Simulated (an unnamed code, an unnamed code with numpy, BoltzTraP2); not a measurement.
**Si: band edges, effective masses and transport**

Aim: where do the bands of Si have their extrema, how heavy are electrons and holes, and what Seebeck coefficient follows?

Method: DFT LDA, scalar-relativistic, plane waves, PAW, in the unnamed code.

This is not the structure that Si takes at ambient pressure and room temperature (diamond type); it is a model or a phase of other conditions.

**1. The starting structure**

It takes space group I4/mmm (No. 139, tetragonal). Conventional cell: a = 6.651 Å, b = 6.651 Å, c = 3.845 Å, α = 90.00°, β = 90.00°, γ = 90.00°. Nearest to Si lie 4 Si at 2.34 to 2.38 Å.

**2. A first look on a coarse mesh**

A coarse mesh with broad smearing shows cheaply whether there is a gap and how far the cell is from rest. The later settings follow from it.

Input file input.yaml:

```yaml
crystal:
  lattice:
    - [-3.325444, 3.325444, 1.922386]
    - [3.325444, -3.325444, 1.922386]
    - [3.325444, 3.325444, -1.922386]
  atoms:
    - { symbol: Si, position: [0.178801, 0.178801, 0.357602] }
    - { symbol: Si, position: [0.821199, 0.821199, 0.642398] }
    - { symbol: Si, position: [0.178801, 0.821199, 0.0] }
    - { symbol: Si, position: [0.821199, 0.178801, 0.0] }
kpoints:
  mp_grid: { grid: [6, 6, 6] }
hamiltonian:
  xc: lda
scf:
  occupations: { method: gaussian, width: 0.1 }
output:
  forces: true
  stress: true
  eigenvalues: true
```

Command:

```console
> dft run input.yaml --threads 2 --pin off --max-ram 5120MiB --backend cpu --events-out ev --progress --plain --runs-dir out
```

Then come: relaxation; tight relaxation; band mesh and path; search between mesh points; effective masses; boltzmann transport at constant relaxation time; the same bands in BoltzTraP2; transport again, with the gap or the interpolation changed.

Q: Predict the conduction-band minimum.

Si has an indirect gap of 0.10 eV at this level, from M to Γ–Z at 0.46. A second conduction valley lies only 0.045 eV higher, within a few kT at 300 K, so it holds a share of the electrons that grows with its mass, and the mass of the lowest valley alone does not describe them. The valence top is 2-fold degenerate, so holes have several branches whose masses depend on direction.

```
gap                                                      : 0.101 eV, indirect
valence-band maximum                                     : M
conduction-band minimum                                  : Γ–Z at 0.46
electron masses (mₑ)                                     : 0.331, 0.331, 0.462
electron valleys                                         : 2
hole masses along [100], from the top branch down (mₑ)   : 0.364, 0.135
hole masses along [001], from the top branch down (mₑ)   : 0.687, 0.687
Seebeck coefficient at 300 K, n-type 1e19 cm⁻³ (x, y, z) : -238, -238, -241 µV/K
Seebeck coefficient at 300 K, p-type 1e19 cm⁻³ (x, y, z) : 228, 228, 217 µV/K
```

At 1e20 cm⁻³ and 300 K the power factor over τ is larger for electrons, by a factor of 1.6; equal relaxation times are assumed, which favours heavy bands. At low doping and high temperature, carriers excited across this gap cut the Seebeck coefficient and raise the Lorenz number. BoltzTraP2 and the finer own interpolation differ by 0 µV/K in the median over 5 shared points, 1 at most. The order of the valleys is fragile: by their volume potentials in LDA the P valley drops below the Γ–Z at 0.46 valley at a volume change of about +1.5 %, while the starting entry lies at +2.2 %, beyond that point. Semilocal functionals usually give gaps that are too small, and light masses that are too light along with them.

Wall times in the study that this comes from, which may hold more runs than are used here (LDA, Si, 4 atoms), all on 2 threads of Arm Neoverse V1, shared host:

| program | run | k-mesh | cutoff | dense mesh | runs | wall time |
| --- | --- | --- | --- | --- | --- | --- |
| unnamed code | SCF | 6×6×6 | 420 eV | – | 1 | 1.1 s |
| unnamed code | cell relaxation | 10×10×10 | 420 eV | – | 2 | 13 to 14 s each |
| unnamed code | SCF, dense-mesh levels and bands, from a saved state | 10×10×10 | 420 eV | 16×16×16 | 1 | 12 s |
| unnamed code | SCF and states at listed k-points, from a saved state | 10×10×10 | 420 eV | – | 3 | 3.8 to 10 s each |
| BoltzTraP2 | BoltzTraP2 interpolation and integration | – | – | 16×16×16 | 1 | 7 s |

[Launcher and loader lines and one remark on files are left out of these logs.]

[Logs are printed without paths, hosts, clocks, repeated set-up lines and the standing remarks that a program may print on its own settings, such as how far it seeks lower states.]

[Hosts, paths, dates, database ids (printed as entryN), source tags and the programs' standing remarks are cut or masked in the printed files.]
